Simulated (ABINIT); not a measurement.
# What self-consistency adds to GW gaps

Aim: the change of gap from eigenvalue and quasiparticle self-consistency over a set of crystals.

Gaps and energies not marked as measured are computed: ABINIT 10.8.3, plane waves, norm-conserving files.

## Step 1: Method

Loops that did not settle are left out of this table. Each loop was run until the gap settled to 0.01 to 0.02 eV. evGW0 updates the levels in G alone, evGW those in G and W, QSGW levels and orbitals. Where a scheme ran at other bands or cutoff, its change from its own G0W0 step is added to the G0W0 column.

One of the inputs, for BaS (Fm-3m):

```
acell 3*1.0 Angstrom
rprim 
  0.000000000000 3.193750000000 3.193750000000
  3.193750000000 0.000000000000 3.193750000000
  3.193750000000 3.193750000000 0.000000000000
ntypat 2
znucl 56 16
natom 2
typat 1 2
xred 
  0.000000000000 0.000000000000 0.000000000000
  0.500000000000 0.500000000000 0.500000000000
pp_dirpath "pseudos"
pseudos "Ba.upf, S.upf"
ecut 21
ngkpt 4 4 4
nshiftk 1
shiftk 0 0 0
kptopt 1
chksymbreak 0
istwfk *1
occopt 1
irdwfk 1
optdriver 4
nband 51
gwcalctyp 0
ecutsigx 21
symsigma 1
nkptgw 2
kptgw 
  0.0000000000 0.0000000000 0.0000000000
  0.5000000000 0.5000000000 0.0000000000
bdgw 
  6 12
  7 10
ecuteps 3.9
irdscr 1
ppmodel 1
indata_prefix "in"
outdata_prefix "out"
tmpdata_prefix "tmp"
```

## Step 2: The crystals

| crystal | space group | atoms | Å³/atom | start | mesh | bands | screening cutoff (eV) |
| --- | --- | --- | --- | --- | --- | --- | --- |
| BaS (Fm-3m) | Fm-3m | 2 | 32.6 | LDA | 4×4×4 | 51 | 106.1 |
| KI (Pm-3m) | Pm-3m | 2 | 39.5 | LDA | 2×2×2 | 40 | 87.1 |
| AlP (P6_3mc) | P6_3mc | 4 | 20.5 | LDA | 3×3×2 | 55 | 87.1 |
| LaAlH6 (R-3m) | R-3m | 8 | 9.6 | PBEsol | 2×2×2 | 41 | 87.1 |
| KBr (Fm-3m) | Fm-3m | 2 | 35.9 | LDA | 4×4×4 | 95 | 130.6 |
| SiC (P6_3mc) | P6_3mc | 4 | 10.3 | PBE | 3×3×4 | 75 | 136.1 |
| TlBr (Fm-3m) | Fm-3m | 2 | 37.3 | LDA | 4×4×4 | 75 | 108.8 |

## Step 3: Gaps on the mesh

In eV.

| crystal | start | G0W0 | evGW0 | evGW | QSGW |
| --- | --- | --- | --- | --- | --- |
| BaS (Fm-3m) | 1.95 | 3.39 | 3.62 | 4.03 | 3.95 |
| KI (Pm-3m) | 2.98 | 4.78 | 5.08 | 5.57 | 5.58 |
| AlP (P6_3mc) | 2.10 | 2.85 | 2.97 | 3.14 | 3.16 |
| LaAlH6 (R-3m) | 2.30 | 3.31 | 3.45 | 3.73 | 3.73 |
| KBr (Fm-3m) | 4.03 | 6.78 | 7.18 | 7.90 | 7.92 |
| SiC (P6_3mc) | 2.28 | 2.79 | - | - | 3.22 |
| TlBr (Fm-3m) | 1.96 | 3.66 | - | - | 4.30 |

## Step 4: Differences

| treatment | crystals | mean change from G0W0 (eV) | least | most | mean change (% of the gap) |
| --- | --- | --- | --- | --- | --- |
| evGW0 | 5 | +0.24 | +0.12 | +0.40 | +6 |
| evGW | 5 | +0.65 | +0.29 | +1.11 | +15 |
| QSGW | 7 | +0.62 | +0.31 | +1.14 | +15 |

## Step 5: Outcome

```
crystals           : 7
nearest to G0W0    : evGW0, +0.24 eV on average
farthest from G0W0 : evGW, +0.65 eV on average
```

Against G0W0 the mean changes are +0.24 eV (evGW0), +0.65 eV (evGW) and +0.62 eV (QSGW). Updating W usually weakens the screening, since the gap it sees is wider. Relative to its gap, TlBr (Fm-3m) responds most to QSGW: +0.64 eV on 3.66 eV. For evGW0 the change grows with the gap (correlation 0.96). For evGW the change grows with the gap (correlation 0.96). Vertex terms are left out. For BaS, KBr, KI, LaAlH6 and TlBr: the many-body steps are scalar-relativistic: spin-orbit coupling is not in them. In the updated screening the q = 0 part is built from Kohn-Sham bands under a rigid shift, the other q from the quasiparticle levels. For TlBr: where an edge is built on 6p states of lead, bismuth or thallium, scalar-relativistic gaps usually stand too wide, by a few tenths to over one eV.

Measured cost of this study's runs, whether or not they are used above (ABINIT), on shared hosts:

| run | level | formula | atoms | k-mesh | cutoff | bands | screening cutoff | frequencies | hardware | runs | wall time |
| --- | --- | --- | --- | --- | --- | --- | --- | --- | --- | --- | --- |
| SCF | LDA | TlBr | 2 | 6×6×6 | 34 Ha | – | – | – | 4 MPI ranks of Intel Xeon Platinum 8259CL at 2.50GHz (Skylake/Cascade Lake) | 1 | 44 s |
| bands | LDA | TlBr | 2 | – | 34 Ha | – | – | – | 4 MPI ranks of Intel Xeon Platinum 8259CL at 2.50GHz (Skylake/Cascade Lake) | 1 | 66 s |
| states at fixed density | LDA | TlBr | 2 | 4×4×4 | 34 Ha | 81 | – | – | 4 MPI ranks of Intel Xeon Platinum 8259CL at 2.50GHz (Skylake/Cascade Lake) | 1 | 53 s |
| screening | LDA | TlBr | 2 | 4×4×4 | 34 Ha | 75 | 4 Ha | plasmon pole | 4 MPI ranks of Intel Xeon Platinum 8259CL at 2.50GHz (Skylake/Cascade Lake) | 1 | 67 s |
| G0W0 self-energy | LDA | TlBr | 2 | 4×4×4 | 34 Ha | 75 | 4 Ha | plasmon pole | 4 MPI ranks of Intel Xeon Platinum 8259CL at 2.50GHz (Skylake/Cascade Lake) | 1 | 18 s |
| QSGW self-energy, one cycle | LDA | TlBr | 2 | 4×4×4 | 34 Ha | 75 | 4 Ha | plasmon pole | 4 MPI ranks of Intel Xeon Platinum 8259CL at 2.50GHz (Skylake/Cascade Lake) | 8 | 8 to 8.6 min each |
| screening, one cycle | LDA | TlBr | 2 | 4×4×4 | 34 Ha | 75 | 4 Ha | plasmon pole | 4 MPI ranks of Intel Xeon Platinum 8259CL at 2.50GHz (Skylake/Cascade Lake) | 14 | 14 to 63 s each |
| SCF | PBE | SiC | 4 | 6×6×4 | 37 Ha | – | – | – | 4 MPI ranks of Arm Neoverse V1 | 1 | 8 s |
| bands | PBE | SiC | 4 | – | 37 Ha | – | – | – | 4 MPI ranks of Arm Neoverse V1 | 1 | 13 s |
| states at fixed density | PBE | SiC | 4 | 3×3×4 | 37 Ha | 83 | – | – | 4 MPI ranks of Arm Neoverse V1 | 1 | 58 s |
| screening | PBE | SiC | 4 | 3×3×4 | 37 Ha | 75 | 5 Ha | plasmon pole | 4 MPI ranks of Arm Neoverse V1 | 1 | 9.1 s |
| G0W0 self-energy | PBE | SiC | 4 | 3×3×4 | 37 Ha | 75 | 5 Ha | plasmon pole | 4 MPI ranks of Arm Neoverse V1 | 1 | 5.8 s |
| QSGW self-energy, one cycle | PBE | SiC | 4 | 3×3×4 | 37 Ha | 75 | 5 Ha | plasmon pole | 4 MPI ranks of Arm Neoverse V1 | 6 | 67 s each |
| screening, one cycle | PBE | SiC | 4 | 3×3×4 | 37 Ha | 75 | 5 Ha | plasmon pole | 4 MPI ranks of Arm Neoverse V1 | 10 | 4.2 to 7.2 s each |
| SCF | LDA | KBr; AlP; KI | 2 to 4 | 6×6×4 to 6×6×6 | 18 Ha to 32 Ha | – | – | – | 4 MPI ranks of Arm Neoverse V2 | 3 | 6 to 9.8 s each |
| bands | LDA | KBr; AlP; KI | 2 to 4 | – | 18 Ha to 32 Ha | – | – | – | 4 MPI ranks of Arm Neoverse V2 | 3 | 9.1 to 19 s each |
| states at fixed density | LDA | KBr; AlP; KI | 2 to 4 | 2×2×2 to 4×4×4 | 18 Ha to 32 Ha | 44 to 91 | – | – | 4 MPI ranks of Arm Neoverse V2 | 3 | 6.1 to 13 s each |
| screening | LDA | KBr; AlP; KI | 2 to 4 | 2×2×2 to 4×4×4 | 18 Ha to 32 Ha | 40 to 83 | 3.2 Ha to 4 Ha | plasmon pole | 4 MPI ranks of Arm Neoverse V2 | 3 | 2.6 to 10 s each |
| G0W0 self-energy | LDA | KBr; AlP; KI | 2 to 4 | 2×2×2 to 4×4×4 | 18 Ha to 32 Ha | 40 to 83 | 3.2 Ha to 4 Ha | plasmon pole | 4 MPI ranks of Arm Neoverse V2 | 3 | 2.8 to 4.2 s each |
| QSGW self-energy, one cycle | LDA | KBr; KI | 2 | 2×2×2 to 4×4×4 | 32 Ha | 40 to 62 | 3.2 Ha to 4 Ha | plasmon pole | 4 MPI ranks of Arm Neoverse V2 | 14 | 5.3 to 85 s each |
| screening, one cycle | LDA | KBr; AlP; KI | 2 to 4 | 2×2×2 to 4×4×4 | 18 Ha to 32 Ha | 40 to 83 | 3.2 Ha to 4 Ha | plasmon pole | 4 MPI ranks of Arm Neoverse V2 | 29 | 2.2 to 8.8 s each |
| SCF | LDA | KBr; AlP | 2 to 4 | 6×6×4 to 6×6×6 | 18 Ha to 32 Ha | – | – | – | 4 MPI ranks of Arm Neoverse V1 | 2 | 8.2 to 9.2 s each |
| bands | LDA | KBr; AlP | 2 to 4 | – | 18 Ha to 32 Ha | – | – | – | 4 MPI ranks of Arm Neoverse V1 | 2 | 12 to 21 s each |
| states at fixed density | LDA | KBr; AlP | 2 to 4 | 3×3×2 to 4×4×4 | 18 Ha to 32 Ha | 63 to 103 | – | – | 4 MPI ranks of Arm Neoverse V1 | 2 | 18 to 31 s each |
| screening | LDA | KBr; AlP | 2 to 4 | 3×3×2 to 4×4×4 | 18 Ha to 32 Ha | 55 to 95 | 3.2 Ha to 4.8 Ha | plasmon pole | 4 MPI ranks of Arm Neoverse V1 | 2 | 4 to 22 s each |
| G0W0 self-energy | LDA | KBr; AlP | 2 to 4 | 3×3×2 to 4×4×4 | 18 Ha to 32 Ha | 55 to 95 | 3.2 Ha to 4.8 Ha | plasmon pole | 4 MPI ranks of Arm Neoverse V1 | 2 | 3.3 to 7.3 s each |
| evGW0 self-energy, one cycle | LDA | KBr | 2 | 4×4×4 | 32 Ha | 95 | 4.8 Ha | plasmon pole | 4 MPI ranks of Arm Neoverse V1 | 3 | 3.2 min each |
| screening, one cycle | LDA | KBr; AlP | 2 to 4 | 3×3×2 to 4×4×4 | 18 Ha to 32 Ha | 55 to 95 | 3.2 Ha to 4.8 Ha | plasmon pole | 4 MPI ranks of Arm Neoverse V1 | 10 | 3 to 19 s each |
| evGW self-energy, one cycle | LDA | KBr | 2 | 4×4×4 | 32 Ha | 95 | 4.8 Ha | plasmon pole | 4 MPI ranks of Arm Neoverse V1 | 3 | 3.2 min each |
| SCF | PBEsol | LaAlH6 | 8 | 6×6×6 | 50 Ha | – | – | – | 4 MPI ranks of Intel Xeon Platinum 8223CL at 3.00GHz (Skylake/Cascade Lake) | 1 | 2.4 min |
| states at fixed density | PBEsol | LaAlH6 | 8 | 2×2×2 | 50 Ha | 67 | – | – | 4 MPI ranks of Intel Xeon Platinum 8223CL at 3.00GHz (Skylake/Cascade Lake) | 1 | 27 s |
| screening | PBEsol | LaAlH6 | 8 | 2×2×2 | 50 Ha | 61 | 3.9 Ha | plasmon pole | 4 MPI ranks of Intel Xeon Platinum 8223CL at 3.00GHz (Skylake/Cascade Lake) | 1 | 11 s |
| G0W0 self-energy | PBEsol | LaAlH6 | 8 | 2×2×2 | 50 Ha | 61 | 3.9 Ha | plasmon pole | 4 MPI ranks of Intel Xeon Platinum 8223CL at 3.00GHz (Skylake/Cascade Lake) | 1 | 8.2 s |
| evGW0 self-energy, one cycle | PBEsol | LaAlH6 | 8 | 2×2×2 | 50 Ha | 61 | 3.9 Ha | plasmon pole | 4 MPI ranks of Intel Xeon Platinum 8223CL at 3.00GHz (Skylake/Cascade Lake) | 3 | 22 to 29 s each |
| screening, one cycle | PBEsol | LaAlH6 | 8 | 2×2×2 | 50 Ha | 61 | 3.9 Ha | plasmon pole | 4 MPI ranks of Intel Xeon Platinum 8223CL at 3.00GHz (Skylake/Cascade Lake) | 6 | 6.1 to 9.4 s each |
| evGW self-energy, one cycle | PBEsol | LaAlH6 | 8 | 2×2×2 | 50 Ha | 61 | 3.9 Ha | plasmon pole | 4 MPI ranks of Intel Xeon Platinum 8223CL at 3.00GHz (Skylake/Cascade Lake) | 3 | 23 to 29 s each |
| SCF | PBEsol | LaAlH6 | 8 | 6×6×6 | 50 Ha | – | – | – | 4 MPI ranks of Arm Neoverse V2 | 1 | 99 s |
| states at fixed density | PBEsol | LaAlH6 | 8 | 2×2×2 | 50 Ha | 45 | – | – | 4 MPI ranks of Arm Neoverse V2 | 1 | 12 s |
| screening | PBEsol | LaAlH6 | 8 | 2×2×2 | 50 Ha | 41 | 3.2 Ha | plasmon pole | 4 MPI ranks of Arm Neoverse V2 | 1 | 5.1 s |
| G0W0 self-energy | PBEsol | LaAlH6 | 8 | 2×2×2 | 50 Ha | 41 | 3.2 Ha | plasmon pole | 4 MPI ranks of Arm Neoverse V2 | 1 | 3.9 s |
| QSGW self-energy, one cycle | PBEsol | LaAlH6 | 8 | 2×2×2 | 50 Ha | 41 | 3.2 Ha | plasmon pole | 4 MPI ranks of Arm Neoverse V2 | 3 | 8.3 to 8.6 s each |
| screening, one cycle | PBEsol | LaAlH6 | 8 | 2×2×2 | 50 Ha | 41 | 3.2 Ha | plasmon pole | 4 MPI ranks of Arm Neoverse V2 | 4 | 3.1 to 4.7 s each |
| evGW0 self-energy, one cycle | LDA | AlP | 4 | 3×3×2 | 18 Ha | 83 | 3.9 Ha | plasmon pole | 4 MPI ranks of Arm Neoverse V2 | 4 | 40 s each |
| evGW self-energy, one cycle | LDA | AlP | 4 | 3×3×2 | 18 Ha | 83 | 3.9 Ha | plasmon pole | 4 MPI ranks of Arm Neoverse V2 | 3 | 40 s each |
| QSGW self-energy, one cycle | LDA | AlP | 4 | 3×3×2 | 18 Ha | 55 | 3.2 Ha | plasmon pole | 4 MPI ranks of Arm Neoverse V1 | 3 | 17 to 18 s each |
| SCF | LDA | KI; BaS | 2 | 6×6×6 | 21 Ha to 32 Ha | – | – | – | 4 MPI ranks of Arm Neoverse N1 | 3 | 8.4 to 19 s each |
| bands | LDA | KI; BaS | 2 | – | 21 Ha to 32 Ha | – | – | – | 4 MPI ranks of Arm Neoverse N1 | 3 | 13 to 38 s each |
| states at fixed density | LDA | KI; BaS | 2 | 2×2×2 to 4×4×4 | 21 Ha to 32 Ha | 38 to 66 | – | – | 4 MPI ranks of Arm Neoverse N1 | 3 | 12 to 29 s each |
| screening | LDA | KI; BaS | 2 | 2×2×2 to 4×4×4 | 21 Ha to 32 Ha | 34 to 60 | 3.2 Ha to 3.9 Ha | plasmon pole | 4 MPI ranks of Arm Neoverse N1 | 3 | 5.9 to 16 s each |
| G0W0 self-energy | LDA | KI; BaS | 2 | 2×2×2 to 4×4×4 | 21 Ha to 32 Ha | 34 to 60 | 3.2 Ha to 3.9 Ha | plasmon pole | 4 MPI ranks of Arm Neoverse N1 | 3 | 6.5 to 7.3 s each |
| evGW0 self-energy, one cycle | LDA | KI; BaS | 2 | 2×2×2 to 4×4×4 | 21 Ha to 32 Ha | 51 to 60 | 3.9 Ha | plasmon pole | 4 MPI ranks of Arm Neoverse N1 | 7 | 19 to 83 s each |
| screening, one cycle | LDA | KI; BaS | 2 | 2×2×2 to 4×4×4 | 21 Ha to 32 Ha | 34 to 60 | 3.2 Ha to 3.9 Ha | plasmon pole | 4 MPI ranks of Arm Neoverse N1 | 26 | 4.5 to 15 s each |
| evGW self-energy, one cycle | LDA | KI; BaS | 2 | 2×2×2 to 4×4×4 | 21 Ha to 32 Ha | 51 to 60 | 3.9 Ha | plasmon pole | 4 MPI ranks of Arm Neoverse N1 | 7 | 19 to 83 s each |
| QSGW self-energy, one cycle | LDA | BaS | 2 | 4×4×4 | 21 Ha | 34 | 3.2 Ha | plasmon pole | 4 MPI ranks of Arm Neoverse N1 | 7 | 1.8 to 2.1 min each |

Each time is that of one step. Some steps read the files of earlier runs, which need not all be listed here.

[Logs are printed without paths, hosts, clocks, repeated set-up lines and the standing remarks that a program may print on its own settings, such as how far it seeks lower states.]

[Left out beforehand: crystals with runaway screening, known faults of the files or negative or very small gaps, and measured values struck by readers.]

[Hosts, paths, dates, database ids (printed as entryN), source tags and the programs' standing remarks are cut or masked in the printed files.]
